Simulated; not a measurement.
# Magnetic state of Gd2BiO2 from several starts

Wanted: the moments of Gd2BiO2 and the energy of each order that was tried.

Program: an electronic-structure code. Level of theory: PBE with U = 6 eV on Gd f; plane-wave spin-polarised DFT, collinear, PAW, self-consistent single point; PAW set soft_1. Results are calculated unless marked as measured.

## 1. Starting point

Symmetry: I4/mmm, No. 139, tetragonal system. The conventional cell has a = 3.912 Å, b = 3.912 Å, c = 13.630 Å, α = 90.00°, β = 90.00°, γ = 90.00°. Nearest to Gd lie 4 O at 2.26 Å. Bi has 8 Gd at 3.58 Å nearest. Nearest to O lie 4 Gd at 2.26 Å. Farther neighbours and most contacts between anions are not listed.

Structure file:

```cif
data_structure
_symmetry_space_group_name_H-M 'P 1'
_symmetry_Int_Tables_number 1
_cell_length_a 7.3551
_cell_length_b 7.3551
_cell_length_c 7.3551
_cell_angle_alpha 149.155
_cell_angle_beta 149.155
_cell_angle_gamma 44.183
_cell_volume 104.30
loop_
_atom_site_label
_atom_site_type_symbol
_atom_site_fract_x
_atom_site_fract_y
_atom_site_fract_z
_atom_site_occupancy
Gd1 Gd 0.66637 0.66637 0.00000 1
Gd2 Gd 0.33363 0.33363 0.00000 1
Bi3 Bi 0.00000 0.00000 0.00000 1
O4 O 0.75000 0.25000 0.50000 1
O5 O 0.25000 0.75000 0.50000 1
```

## 2. Order 1, typed as ferro ++

The first start has every moment pointing the same way.

Input file input.yaml:

```yaml
crystal:
  lattice:
    - [-1.95599604, 1.95599604, 6.81515531]
    - [1.95599604, -1.95599604, 6.81515531]
    - [1.95599604, 1.95599604, -6.81515531]
  atoms:
    - { symbol: Gd, position: [0.66636983, 0.66636983, 0.0], spin: 7.0 }
    - { symbol: Gd, position: [0.33363017, 0.33363017, 0.0], spin: 7.0 }
    - { symbol: Bi, position: [0.0, 0.0, 0.0] }
    - { symbol: O, position: [0.75, 0.25, 0.5] }
    - { symbol: O, position: [0.25, 0.75, 0.5] }
magnetization:
  spin_polarized: true
kpoints:
  mp_grid: { grid: [8, 8, 8] }
hamiltonian:
  xc: pbe
  hubbard:
    sites: [{ species: Gd, l: f, u_eff: 6.0 }]
    projectors: ortho-atomic
  pseudopotentials: { kind: paw, paw: { folder: soft_1 } }
scf:
  occupations: { method: fermi_dirac, width: 0.05 }
  lower_state_search: "off"
checkpoint:
  write: ground.run
  compress: false
  write_wavefunctions: false
  write_every: 100000
```

Run with:

```console
$ dft run input.yaml --threads 4 --pin off --max-ram 8192MiB --backend cpu --events-out ev --progress --plain --runs-dir out
```

Numbers of over 12 decimals in the logs are rounded to 6 here.

Output:

```text
basis.fft_grid_basis auto: the FFT boxes are laid along the combinations [[1, 0, 1], [0, 1, 1], [0, 0, 1]] of the cell's own vectors, 3.912, 3.912 and 7.355 Å long. The dense box has 27×27×50 points. Along the cell's own vectors, as sized, it would have 50×50×50, 3.43 times as many. Of the 16 symmetry operations that the crystal satisfies within crystal.symmetry.tolerance (time reversal apart; of a slab, those that k [...]
Engine: dft, x86_64-unknown-linux-gnu
Pseudopotentials: kind: paw
Pseudopotential: Gd, paw, valence charge 18, recommended cutoff 420 eV (normal), soft_1/Gd.paw
Pseudopotential: Bi, paw, valence charge 15, recommended cutoff 420 eV (normal), soft_1/Bi.paw
Pseudopotential: O, paw, valence charge 6, recommended cutoff 420 eV (normal), soft_1/O.paw
Functional definition: PBE
  parameter kappa = 0.804
  parameter beta = 0.066725
  exchange = pbe_x(kappa = kappa, mu = beta*pi^2/3)
  correlation = pbe_c(beta = beta)
Crystal: 5 atoms, lattice volume = 104.297 Å³
Basis set: ecut = 420 eV, 2035 PW (Γ), FFT grids on a1+a3, a2+a3, a3
Bands: 47, of which v1, the nominal top of the filled ones, is band 32 counted from 1 (31 counted from 0)
Symmetry: 16 space group operations
Space group: I4/mmm (ITA 139), of the structure as read, at distance tolerance 4.7e-5 Å
Magnetic group: BNS 139.531 (UNI 1191), of the structure as read, at distance tolerance 4.7e-5 Å
k-points: 59 of 512
Non-local potential: Gd, projectors of the file, l = 0: 3, l = 1: 2, l = 2: 2, l = 3: 3
Non-local potential: Bi, projectors of the file, l = 0: 2, l = 1: 2, l = 2: 2, l = 3: 1
Non-local potential: O, projectors of the file, l = 0: 2, l = 1: 2, l = 2: 1
PAW form: soft (Blöchl's): semilocal exchange-correlation on the pseudo side does not see the compensation charge
PAW one-centre angular grid: Gd, 590 points (default); XC on 64 Gauss nodes
PAW one-centre angular grid: Bi, 590 points (default); XC on 64 Gauss nodes
PAW one-centre angular grid: O, 110 points (default); XC on 64 Gauss nodes
Initial density: superposition of atomic densities (chi_scale 0.1, normalization cell, long waves kept (reshape's long-wave potential 0.26 eV rms))
Starting moments: Σ|m| = 14 μB on 2 of 5 sites
Initial wavefunctions: pseudopotential atomic-orbital guess
Functional: x = pbe(κ = 0.804, μ = 0.219515), c = pbe(β = 0.066725)
SCF iter   1: F=—  HF=-32200.487046 eV  |F-HF|=—  |Δ(HF+E_count)|=         —  Δρ=2.19e-1 (↑1.99e-1 ↓2.19e-1)  dr2=2.73e0  dr2_m=4.09e1  M=14.203 μB ∫|m|=14.772 μB  β_m=1.00  ethr=3.10e-3  ⟨swp⟩=6.0  Hψ=20971  notcnv=0  defer=1
preconditioner: auto → Kerker (q_TF=auto, 2.508 Å⁻¹)  [metal: Δε(μ)=0.018 eV  Ē_g=14.987 eV  σ=0.050 eV  W_gap=0.09  n_scr=32 (ndim 8)  ℏωp=27.9 eV  f_vac=0.000  D(μ)=1.27/eV (n_scr^D=2)]
spin=Collinear: Kerker preconditioning applied to the charge; magnetization (m = ρ↑ − ρ↓) channel mixes plain (no charge-response kernel on spin).
SCF iter   2: F=—  HF=-32194.823311 eV  |F-HF|=—  |Δ(HF+E_count)|=    5.66e0  Δρ=2.65e-2 (↑2.01e-2 ↓2.65e-2)  dr2=9.57e-1  dr2_m=2.33e-1  M=14.055 μB ∫|m|=14.421 μB  β_m=1.00  ethr=3.10e-3  ⟨swp⟩=3.1  Hψ=12290  notcnv=0  defer=317
SCF iter   3: F=—  HF=-32200.817060 eV  |F-HF|=—  |Δ(HF+E_count)|=    5.99e0  Δρ=9.55e-3 (↑9.55e-3 ↓6.79e-3)  dr2=2.67e-1  dr2_m=5.36e-3  M=14.037 μB ∫|m|=14.316 μB  β_m=1.00  ethr=1.52e-3  ⟨swp⟩=3.0  Hψ=10164  notcnv=0  defer=317
SCF iter   4: F=—  HF=-32204.044608 eV  |F-HF|=—  |Δ(HF+E_count)|=    3.23e0  Δρ=3.24e-3 (↑3.24e-3 ↓2.40e-3)  dr2=4.94e-2  dr2_m=1.76e-3  M=14.033 μB ∫|m|=14.293 μB  β_m=0.30  ethr=4.24e-4  ⟨swp⟩=3.1  Hψ=12752  notcnv=0  defer=382
SCF iter   5: F=—  HF=-32205.547164 eV  |F-HF|=—  |Δ(HF+E_count)|=    1.50e0  Δρ=2.84e-3 (↑2.84e-3 ↓2.43e-3)  dr2=3.45e-2  dr2_m=2.54e-3  M=14.032 μB ∫|m|=14.287 μB  β_m=0.30  ethr=7.84e-5  ⟨swp⟩=2.5  Hψ=11431  notcnv=0  defer=389
Mixer restart at iter 5: flushing history
spin-set hold released at iteration 5 (site moments contracting): the magnetisation degrees of freedom join the quasi-Newton model from the next iteration; the mixer history was flushed
SCF iter   6: F=—  HF=-32206.271305 eV  |F-HF|=—  |Δ(HF+E_count)|=   7.24e-1  Δρ=2.45e-3 (↑2.45e-3 ↓2.36e-3)  dr2=2.74e-2  dr2_m=2.83e-3  M=14.031 μB ∫|m|=14.282 μB  β_m=0.65  ethr=5.48e-5  ⟨swp⟩=2.5  Hψ=8921  notcnv=0  defer=389
SCF iter   7: F=—  HF=-32206.989581 eV  |F-HF|=—  |Δ(HF+E_count)|=   7.18e-1  Δρ=1.59e-3 (↑1.59e-3 ↓8.88e-4)  dr2=1.20e-2  dr2_m=1.03e-3  M=14.029 μB ∫|m|=14.275 μB  β_m=0.72  ethr=4.35e-5  ⟨swp⟩=2.8  Hψ=11626  notcnv=0  defer=389
SCF iter   8: F=—  HF=-32206.988762 eV  |F-HF|=—  |Δ(HF+E_count)|=   8.19e-4  Δρ=5.71e-4 (↑5.08e-4 ↓5.71e-4)  dr2=7.12e-3  dr2_m=4.85e-5  M=14.030 μB ∫|m|=14.276 μB  β_m=0.86  ethr=1.90e-5  ⟨swp⟩=2.3  Hψ=7726  notcnv=0  defer=378
SCF iter   9: F=—  HF=-32206.988210 eV  |F-HF|=—  |Δ(HF+E_count)|=   5.52e-4  Δρ=6.06e-4 (↑6.06e-4 ↓3.68e-4)  dr2=3.71e-3  dr2_m=4.61e-5  M=14.031 μB ∫|m|=14.276 μB  β_m=0.76  ethr=1.13e-5  ⟨swp⟩=2.1  Hψ=7653  notcnv=0  defer=375
SCF iter  10: F=—  HF=-32206.987111 eV  |F-HF|=—  |Δ(HF+E_count)|=   1.10e-3  Δρ=1.94e-4 (↑1.94e-4 ↓1.78e-4)  dr2=8.26e-4  dr2_m=6.45e-6  M=14.032 μB ∫|m|=14.277 μB  β_m=0.88  ethr=5.88e-6  ⟨swp⟩=2.5  Hψ=8901  notcnv=0  defer=368
SCF iter  11: F=—  HF=-32206.986893 eV  |F-HF|=—  |Δ(HF+E_count)|=   2.19e-4  Δρ=2.34e-4 (↑2.34e-4 ↓2.11e-4)  dr2=1.33e-4  dr2_m=8.82e-7  M=14.033 μB ∫|m|=14.276 μB  β_m=0.73  ethr=1.31e-6  ⟨swp⟩=2.0  Hψ=6977  notcnv=0  defer=367
SCF iter  12: F=—  HF=-32206.986862 eV  |F-HF|=—  |Δ(HF+E_count)|=   3.06e-5  Δρ=4.14e-5 (↑4.00e-5 ↓4.14e-5)  dr2=1.11e-5  dr2_m=1.10e-7  M=14.033 μB ∫|m|=14.276 μB  β_m=0.86  ethr=2.11e-7  ⟨swp⟩=2.0  Hψ=7724  notcnv=0  defer=366
SCF iter  13: F=—  HF=-32206.986864 eV  |F-HF|=—  |Δ(HF+E_count)|=   2.23e-6  Δρ=1.10e-5 (↑1.07e-5 ↓1.10e-5)  dr2=8.90e-7  dr2_m=6.54e-9  M=14.033 μB ∫|m|=14.276 μB  β_m=0.93  ethr=1.76e-8  ⟨swp⟩=2.1  Hψ=7814  notcnv=0  defer=366
iter 14 met the thresholds in force, and the SCF goes on: an eigenvalue changes by 0.78 meV, over its tolerance of 0.50 meV (output.eigenvalues, Limitations)
SCF iter  14: F=-32206.986864 eV  HF=-32206.986864 eV  |F-HF|=2.46e-9  |Δ(HF+E_count)|=   2.42e-7  Δρ=2.37e-6 (↑2.37e-6 ↓2.32e-6)  dr2=3.61e-8  dr2_m=5.05e-10  M=14.033 μB ∫|m|=14.276 μB  β_m=0.97  ethr=1.59e-10  ⟨swp⟩=2.4  Hψ=17171  notcnv=0
SCF iter  15: F=-32206.986864 eV  HF=-32206.986864 eV  |F-HF|=4.33e-10  |Δ(HF+E_count)|=   1.47e-8  Δρ=9.77e-7 (↑7.66e-7 ↓9.77e-7)  dr2=3.09e-9  dr2_m=1.43e-10  M=14.033 μB ∫|m|=14.276 μB  ethr=5.73e-11  ⟨swp⟩=1.0  Hψ=14908  notcnv=0
SCF 1 converged in 15 iterations: F = -32206.986864 eV  dr2 = 3.09e-9
  greatest PAW one-centre occupation: 0.997 electrons in one spin orbital (limit 2), on the Gd atom at site 1 (counted from 0), in its partial waves of l = 0
SCF converged after 15 iterations
an eigenvalue changed by more than its tolerance at an iteration that met the thresholds in force, so the SCF went on 1 time: the last check found none over its tolerance
Magnetization: 14.0328 μB (38.5164 up, 24.4836 down)
Absolute magnetization: 14.2767 μB (∫|ρ↑−ρ↓|, with the PAW one-centre terms)
Spin contamination: 0.0387 ħ² per cell (⟨S²⟩ above its minimum at these occupations)
Per-site moments (μB) at R_I (Å): [(6.847446, 0.933864), (6.847446, 0.933864), (-0.026021, 1.475469), (-0.041133, 0.933864), (-0.041133, 0.933864)]
Free energy (F): -32206.986864 eV
Harris-Foulkes:  -32206.986864 eV  (|F-HF|=4.33e-10)
Internal energy: -32206.976116 eV  (E = F + TS)
E sigma→0 (E₀):  -32206.981490 eV
Entropy (-TS):   -0.010748 eV (-2.150 meV/atom)
Fermi energy:    12.321415 eV
--- Per-component energies (eV) ---
  E_band       = -150.943214
  E_kinetic    = 1309.673259
  E_local      = -6790.679955  (includes V_loc(G=0)·N_el)
  E_nonlocal   = 1408.518973
  E_hartree    = 2770.644228
  E_xc         = -729.924734
  E_vxc        = -751.632185  (∫ρ·V_xc dr)
  E_hubbard    = 0.464668  (on-site DFT+U / exact-exchange correction)
  E_vhub       = -41.443383  (the Hubbard potential's part of the band-sum identity)
  E_paw        = -24004.737907  (= ΣΔE_a)
  E_vpaw       = -826.671136  (= ΣTr[D̂ρ^β])
  E_aug_tail   = 0.001734  (compensation charges beyond the density's cutoff)
  E_ewald      = -6170.936381
  E_smearing   = -0.010748  (= −TS)
  E_closure    = 0.000000  (closes the sum)
  Σ components = -32206.986864   (vs F -32206.986864, Δ=0.00e0)
Occupation matrices written to <dir>
```

Wall time 4.6 s (4 threads of AMD EPYC 9B45 (Zen 5), shared host); peak memory 0.84 GiB.

In the SCF lines HF is the Harris–Foulkes energy and dr2 the Hartree energy of the density residual, in eV; the loop may stop once dr2 is under the threshold and the program's other checks hold. Hψ counts applications of the Hamiltonian.

Site moment by atom:

| atom | site moment (μB) |
| --- | --- |
| Gd1 | 6.85 |
| Gd2 | 6.85 |
| Bi3 | -0.03 |
| O4 | -0.04 |
| O5 | -0.04 |

The run ends ferromagnetic, with moments up to 6.85 μB.

## 3. Start 2: antiferro q=(0,0,1/2) +−+−

Wavevectors q are in fractions of the reciprocal vectors of the first cell as typed.

Opposed moments come next; the k mesh has the same density, so that energies compare.

This order needs a doubled cell of 10 atoms.

input.yaml, the sections that differ from step 2:

```yaml
crystal:
  lattice:
    - [-1.95599604, 1.95599604, 6.81515531]
    - [1.95599604, -1.95599604, 6.81515531]
    - [3.91199208, 3.91199208, -13.63031062]
  atoms:
    - { symbol: Gd, position: [0.66636983, 0.66636983, 0.0], spin: 7.0 }
    - { symbol: Gd, position: [0.66636983, 0.66636983, 0.5], spin: -7.0 }
    - { symbol: Gd, position: [0.33363017, 0.33363017, 0.0], spin: 7.0 }
    - { symbol: Gd, position: [0.33363017, 0.33363017, 0.5], spin: -7.0 }
    - { symbol: Bi, position: [0.0, 0.0, 0.0] }
    - { symbol: Bi, position: [0.0, 0.0, 0.5] }
    - { symbol: O, position: [0.75, 0.25, 0.25] }
    - { symbol: O, position: [0.75, 0.25, 0.75] }
    - { symbol: O, position: [0.25, 0.75, 0.25] }
    - { symbol: O, position: [0.25, 0.75, 0.75] }
kpoints:
  mp_grid: { grid: [8, 8, 4] }
output:
  write_density: true
  write_potential: true
  elf: true
  volumetric_format: npy
# magnetization, hamiltonian, scf, checkpoint: as in step 2
```

Output:

```text
[...]
Crystal: 10 atoms, lattice volume = 208.594 Å³
Basis set: ecut = 420 eV, 4069 PW (Γ), FFT grids on a1−a2, a2, a1+a2+a3
Bands: 93, of which v1, the nominal top of the filled ones, is band 63 counted from 1 (62 counted from 0)
Symmetry: 8 space group operations
[...]
k-points: 55 of 256
[...]
Starting moments: Σ|m| = 28 μB on 4 of 10 sites
Starting magnetic order: antiferromagnet; a translation exchanges its spin sublattices: spin-degenerate at every k-point
[...]
SCF iter   1: F=—  HF=-64401.554636 eV  |F-HF|=—  |Δ(HF+E_count)|=         —  Δρ=2.09e-1 (↑2.09e-1 ↓2.09e-1)  dr2=5.65e0  dr2_m=8.16e1  M=0.000 μB ∫|m|=29.359 μB  β_m=1.00  ethr=3.10e-3  ⟨swp⟩=6.0  Hψ=19321  notcnv=0  defer=20
[...]
SCF iter  15: F=-64413.982289 eV  HF=-64413.982289 eV  |F-HF|=9.09e-10  |Δ(HF+E_count)|=   4.59e-8  Δρ=1.04e-6 (↑1.04e-6 ↓1.04e-6)  dr2=8.57e-9  dr2_m=3.58e-10  M=0.000 μB ∫|m|=28.445 μB  ethr=7.94e-11  ⟨swp⟩=12.4  Hψ=28499  notcnv=0
SCF 1 converged in 15 iterations: F = -64413.982289 eV  dr2 = 8.57e-9
[...]
SCF converged after 15 iterations
Magnetization: 0.0000 μB (63.0000 up, 63.0000 down)
Absolute magnetization: 28.4497 μB (∫|ρ↑−ρ↓|, with the PAW one-centre terms)
[...]
Per-site moments (μB) at R_I (Å): [(6.849217, 0.933864), (-6.849217, 0.933864), (6.849217, 0.933864), (-6.849217, 0.933864), (0.000723512, 1.475469), (-0.000723512, 1.475469), (4.508001042394191e-16, 0.933864), (-5.533000256485759e-16, 0.933864), (5.068112865645555e-18, 0.933864), (3.8579352217712876e-17, 0.933864)]
Free energy (F): -64413.982289 eV
[...]
Internal energy: -64413.960034 eV  (E = F + TS)
E sigma→0 (E₀):  -64413.971161 eV
Entropy (-TS):   -0.022255 eV (-2.226 meV/atom)
Fermi energy:    12.318814 eV
[...]
--- Band table (eV; the first three rows and the last of 110) ---
  k-point 0 ↑: bands = [... 59 lower, 9.6364, 11.0046, 11.4283, 13.1322, 13.1330, 13.4262, 14.2665, 14.3018, ... 26 higher]
  k-point 1 ↑: bands = [... 59 lower, 10.0307, 11.0301, 11.0534, 11.8279, 12.2876, 13.7004, 14.6069, 14.6232, ... 26 higher]
  k-point 2 ↑: bands = [... 59 lower, 10.6732, 10.9253, 10.9281, 10.9457, 11.0625, 14.2791, 14.5757, 14.8782, ... 26 higher]
  k-point 54 ↓: bands = [... 59 lower, 10.8125, 10.8630, 10.9801, 10.9880, 11.0678, 14.5171, 14.5948, 14.7244, ... 26 higher]
Occupation matrices written to <dir>
```

Elapsed: 9.8 s, on 4 threads; peak memory 2 GiB.

Site moment by atom:

| atom | site moment (μB) |
| --- | --- |
| Gd1 | 6.85 |
| Gd2 | -6.85 |
| Gd3 | 6.85 |
| Gd4 | -6.85 |
| Bi5 | 0.00 |
| Bi6 | 0.00 |
| O7 | 0.00 |
| O8 | 0.00 |
| O9 | 0.00 |
| O10 | 0.00 |

The run ends antiferromagnetic, with moments up to 6.85 μB, 0.856 meV an atom below the first run in free energy.

## 4. Run 3 (antiferro q=(1/2,1/2,1/2) +−−+)

The density is converged from the given moments; the state reached depends on that start.

The cell is doubled to 10 atoms to hold this order.

This run holds the same structure in another cell (a 7.355 → 14.710 Å, b 7.355 → 13.630 Å, c 14.710 → 3.912 Å, α 149.2 → 90.0°, β 149.2 → 74.6°, γ 44.2 → 22.1°).

input.yaml, the sections that differ from step 3:

```yaml
crystal:
  lattice:
    - [-3.91199208, 3.91199208, 13.63031062]
    - [0.0, 0.0, 13.63031062]
    - [0.0, 3.91199208, 0.0]
  atoms:
    - { symbol: Gd, position: [0.0, 0.66636983, 0.0], spin: 7.0 }
    - { symbol: Gd, position: [0.5, 0.66636983, 0.0], spin: -7.0 }
    - { symbol: Gd, position: [0.0, 0.33363017, 0.0], spin: -7.0 }
    - { symbol: Gd, position: [0.5, 0.33363017, 0.0], spin: 7.0 }
    - { symbol: Bi, position: [0.0, 0.0, 0.0] }
    - { symbol: Bi, position: [0.5, 0.0, 0.0] }
    - { symbol: O, position: [0.0, 0.25, 0.5] }
    - { symbol: O, position: [0.5, 0.25, 0.5] }
    - { symbol: O, position: [0.5, 0.75, 0.5] }
    - { symbol: O, position: [0.0, 0.75, 0.5] }
kpoints:
  mp_grid: { grid: [4, 8, 8] }
# magnetization, hamiltonian, scf, checkpoint: as in step 3
# output: removed
```

Output:

```text
[...]
Crystal: 10 atoms, lattice volume = 208.594 Å³
Basis set: ecut = 420 eV, 4101 PW (Γ)
Bands: 93, of which v1, the nominal top of the filled ones, is band 63 counted from 1 (62 counted from 0)
Symmetry: 16 space group operations
[...]
k-points: 39 of 256
[...]
Starting moments: Σ|m| = 28 μB on 4 of 10 sites
[...]
Free energy (F): -64413.980375 eV
[...]
Internal energy: -64413.958752 eV  (E = F + TS)
E sigma→0 (E₀):  -64413.969564 eV
Entropy (-TS):   -0.021623 eV (-2.162 meV/atom)
Fermi energy:    12.318608 eV
[...]
Occupation matrices written to <dir>
[key lines of the parts left out:]
SCF converged after 15 iterations
Magnetization: 0.0000 μB (63.0000 up, 63.0000 down)
```

Run time: 7.3 s. Hardware: 4 threads; peak memory 1.8 GiB.

Site moment by atom:

| atom | site moment (μB) |
| --- | --- |
| Gd1 | 6.85 |
| Gd2 | -6.85 |
| Gd3 | -6.85 |
| Gd4 | 6.85 |
| Bi5 | 0.00 |
| Bi6 | 0.00 |
| O7 | 0.04 |
| O8 | -0.04 |
| O9 | 0.04 |
| O10 | -0.04 |

The run ends antiferromagnetic, with moments up to 6.85 μB, 0.665 meV an atom below the first run in free energy.

## 5. Start 4: antiferro +−

A self-consistent run from these starting moments shows which magnetic state they lead to.

input.yaml, the sections that differ from step 4:

```yaml
crystal:
  lattice:
    - [-1.95599604, 1.95599604, 6.81515531]
    - [1.95599604, -1.95599604, 6.81515531]
    - [1.95599604, 1.95599604, -6.81515531]
  atoms:
    - { symbol: Gd, position: [0.66636983, 0.66636983, 0.0], spin: 7.0 }
    - { symbol: Gd, position: [0.33363017, 0.33363017, 0.0], spin: -7.0 }
    - { symbol: Bi, position: [0.0, 0.0, 0.0] }
    - { symbol: O, position: [0.75, 0.25, 0.5] }
    - { symbol: O, position: [0.25, 0.75, 0.5] }
kpoints:
  mp_grid: { grid: [8, 8, 8] }
# magnetization, hamiltonian, scf, checkpoint: as in step 4
```

Output:

```text
[...]
Crystal: 5 atoms, lattice volume = 104.297 Å³
Basis set: ecut = 420 eV, 2035 PW (Γ), FFT grids on a1+a3, a2+a3, a3
Bands: 47, of which v1, the nominal top of the filled ones, is band 32 counted from 1 (31 counted from 0)
Symmetry: 8 space group operations
[...]
k-points: 59 of 512 (time reversal used)
[...]
Per-site moments (μB) at R_I (Å): [(6.851714, 0.933864), (-6.851714, 0.933864), (1.4340919294066605e-9, 1.475469), (-2.6635155548911357e-10, 0.933864), (-2.663508517177074e-10, 0.933864)]
Free energy (F): -32206.994730 eV
[...]
Internal energy: -32206.983868 eV  (E = F + TS)
E sigma→0 (E₀):  -32206.989299 eV
Entropy (-TS):   -0.010861 eV (-2.172 meV/atom)
Fermi energy:    12.317720 eV
[...]
Occupation matrices written to <dir>
[key lines of the parts left out:]
SCF converged after 15 iterations
Magnetization: 0.0000 μB (31.5000 up, 31.5000 down)
```

It took 7.2 s on 4 threads; peak memory 0.83 GiB; 28 s of CPU time.

The run ends antiferromagnetic, with moments up to 6.85 μB, 1.57 meV an atom below the first run in free energy.

[end of part 1 of 2]

[Logs and program files are shortened in this print: banners, set-up blocks, solver, clock and traceback lines can be left out without a mark of their own.]

[Logs are printed without paths, hosts, clocks, repeated set-up lines and the standing remarks that a program may print on its own settings, such as how far it seeks lower states.]

[Hosts, paths, dates, database ids (printed as entryN), source tags and the programs' standing remarks are cut or masked in the printed files.]

[Where a cell is said to come from a database of computed structures, the database is the Materials Project.]
